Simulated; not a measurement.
## Predicting a coupling of MnAu from a short series in isotropic strain

One exchange coupling of MnAu was computed for several values of isotropic strain. Fit a simple law to all rows but one, and predict the row left out.

Main program and level: unnamed code; PBEsol; plane-wave spin-polarised DFT, collinear, PAW, exchange couplings from one run's states; PAW set soft_1.

In doubt: couplings from runs with rigid moments are approximate, which bears on exchange couplings and what follows from them.

**1. Starting point**

The structure is tetragonal, space group P4/mmm (No. 123). Conventional cell: a = 3.189 Å, b = 3.189 Å, c = 3.310 Å, α = 90.00°, β = 90.00°, γ = 90.00°. Mn has 8 Au at 2.80 Å nearest. Nearest to Au lie 8 Mn at 2.80 Å. Farther neighbours are not listed.

**2. The reference run**

input.yaml

```yaml
crystal:
  lattice:
    - [6.37745, 0.0, 0.0]
    - [3.188725, 3.188725, 0.0]
    - [3.188725, 0.0, 3.309863]
  atoms:
    - { symbol: Mn, position: [0.75, 0.5, 0.5], spin: 3.9 }
    - { symbol: Mn, position: [0.25, 0.5, 0.5], spin: -3.9 }
    - { symbol: Au, position: [0.0, 0.0, 0.0] }
    - { symbol: Au, position: [0.5, 0.0, 0.0] }
magnetization:
  spin_polarized: true
kpoints:
  mp_grid: { grid: [6, 12, 12] }
  band_path:
    path:
      - [0.0, 0.0, 0.0]
      - [1.0, 0.5, 0.5]
      - [1.0, 0.5, 0.75]
      - [0.5, 0.0, 0.5]
      - [0.0, 0.0, 0.0]
      - [0.0, 0.0, 0.5]
      - [0.2679646755, 0.0, 0.6339823377]
    npoints: 11
hamiltonian:
  xc: pbesol
  pseudopotentials: { kind: paw, paw: { folder: soft_1 }, xc_functional: pbe }
scf:
  occupations: { method: fermi_dirac, width: 0.1 }
  lower_state_search: "off"
output:
  write_bands: true
  eigenstates:
    nscf_kmesh: { grid: [6, 12, 12] }
    top_band: c68
    exchange_couplings: { magnetic: [{ species: Mn }], moments: rigid }
checkpoint:
  read: ground.run
```

On the command line:

```console
$ dft run input.yaml --threads 4 --pin off --max-ram 8192MiB --backend cpu --events-out ev --progress --plain --runs-dir out
```

Numbers of over 12 decimals in the logs are rounded to 6 here.

The program printed:

```text
[...]
k-point 0 ↑: bands = [... 30 lower, 14.4963, 14.5709, 17.3258, 17.3443, 17.3443, 18.2065, 18.2189, 19.7961, ... 8 higher]
  k-point 1 ↑: bands = [... 30 lower, 14.4643, 14.5727, 17.2371, 17.2533, 17.2533, 18.1686, 18.1871, 19.9155, ... 8 higher]
  k-point 2 ↑: bands = [... 30 lower, 14.3722, 14.5748, 17.0288, 17.0288, 17.0599, 17.9883, 18.1347, 20.1338, ... 8 higher]
  k-point 99 ↓: bands = [... 30 lower, 14.4347, 14.6722, 15.4691, 15.8044, 17.5348, 17.8948, 17.9877, 18.6481, ... 8 higher]
[key lines of the parts left out:]
SCF converged after 2 iterations
Magnetization: -0.0000 μB (34.0000 up, 34.0000 down)
Free energy (F): -33754.938396 eV
Fermi energy:    16.716107 eV
```

Run time: 95 s. Hardware: 4 threads of AMD EPYC 7571, shared host; peak memory 1.2 GiB; 6.1 min of CPU time.

The state is antiferromagnetic, the couplings are taken by the formula for rigid moments, and E = −Σ J_ij e_i·e_j over ordered pairs of unit vectors. The series follows the Mn–Mn pairs at 5.59 Å that are the strongest in this run. The other runs scale the cell and the atoms with it by 1 + ε, without relaxing, and converge the same order anew.

**3. The series**

| strain ε (%) | J (meV) | mean-field temperature (K) | largest moment (μB) | cheapest rotation on the mesh | gap |
| --- | --- | --- | --- | --- | --- |
| -4 | -12.44 | 942 | 3.65 | negative | none |
| -2 | -11.32 | 912 | 3.81 | negative | none |
| -1 | -10.81 | 894 | 3.88 | negative | none |
| 0 | -10.27 | 870 | 3.94 | negative | none |
| +1 | -9.726 | 838 | 4.01 | negative | none |
| +2 | ? | ? | ? | ? | ? |
| +4 | -8.137 | 707 | 4.17 | negative | none |

The cheapest rotation is the lowest energy of a small turn of the moments; a negative one marks a state that is not the lowest by its couplings. Wanted: J at strain ε = +2 %.

**4. The fit**

J is a net of several terms, and no law is assured; as a first guess try a power of the distance, |J| ∝ d^(−n), a straight line of ln|J| against ln(1 + ε): ln|J| = a + b ln(1 + ε), with n = −b.

| x = ln(1 + ε) | y = ln\|J\| | x − x̄ | y − ȳ | fit |
| --- | --- | --- | --- | --- |
| -0.04082 | 2.521 | -0.0372 | 0.183 | 2.535 |
| -0.02020 | 2.427 | -0.0166 | 0.0885 | 2.426 |
| -0.01005 | 2.380 | -0.00640 | 0.0424 | 2.372 |
| 0 | 2.329 | 0.00365 | -0.00884 | 2.319 |
| 0.009950 | 2.275 | 0.0136 | -0.0633 | 2.266 |
| 0.03922 | 2.096 | 0.0429 | -0.242 | 2.111 |

With x̄ = -0.003651 and ȳ = 2.338, least squares gives b = Σ(x − x̄)(y − ȳ)/Σ(x − x̄)² = -5.300 and a = ȳ − b x̄ = 2.319. At x = 0.01980 the line gives y = 2.214, so J = -9.15 meV.

**5. Summary of results**

```json
{"J predicted by the fit": "-9.15 meV", "J of the withheld run": "-9.18 meV", "mean-field temperature of the withheld run": "799 K", "largest moment of the withheld run": "4.06 μB", "its cheapest rotation and gap": "negative, none"}
```

The fit predicts -9.15 meV, and the withheld run gave -9.18 meV: a miss of under 1 %. The line holds the rows used within 2 % of J. The mean exponent is n = 5.3; between neighbouring rows it runs from 4.5 to 6.1. In 7 of the 7 runs the program gave no Tyablikov temperature (state not lowest). In every row the state is not the lowest by its own couplings, so another order may lie lower. Where the cheapest rotation is negative the state is not the lowest by its own couplings, or nearly so, and the mean-field temperature can be that of another order; the fit is made on J alone. At constrained moments the reference run gives -11.1 meV for these pairs.

**Limits.** Computed site moments are counted inside spheres whose size follows the cell. Couplings at rigid moments can miss size and sign. Atoms were strained with the cell and not relaxed. Temperatures are mean-field values for classical spins, which lie above the model's own transition. Against total energies, these couplings put the other orders at -15 meV («antiferro q=(0,0,1/2) +−», self-consistent 13), 122 meV («ferro +», self-consistent 99), 166 meV («antiferro q=(1/2,1/2,0) +−», self-consistent 173) and 172 meV («antiferro q=(0,1/2,1/2) +−», self-consistent 175) a magnetic atom above «antiferro q=(1/2,1/2,1/2) +−» (free energies at a smearing of 0.1 eV; pairs out to 11.6 Å, the last 1 Å of which moves the sums by up to 5.1 meV; q in fractions of the reciprocal vectors of the smallest cell). The cell is a computed entry of a database, at its computed volume; whether it is the phase that this substance takes at low temperature was not checked, so the results belong to this structure alone. Left out of this account: 1 Monte Carlo run that failed a check (kept pairs that miss the full mean field or do not join the spins in all directions, a cold end out of equilibrium, or a doubtful anisotropy). The program's own search for lower states was off in the run that this rests on.

[Logs and program files are shortened in this print: banners, set-up blocks, solver, clock and traceback lines can be left out without a mark of their own.]

[Logs are printed without paths, hosts, clocks, repeated set-up lines and the standing remarks that a program may print on its own settings, such as how far it seeks lower states.]

[Hosts, paths, dates, database ids (printed as entryN), source tags and the programs' standing remarks are cut or masked in the printed files.]

[Where a cell is said to come from a database of computed structures, the database is the Materials Project.]
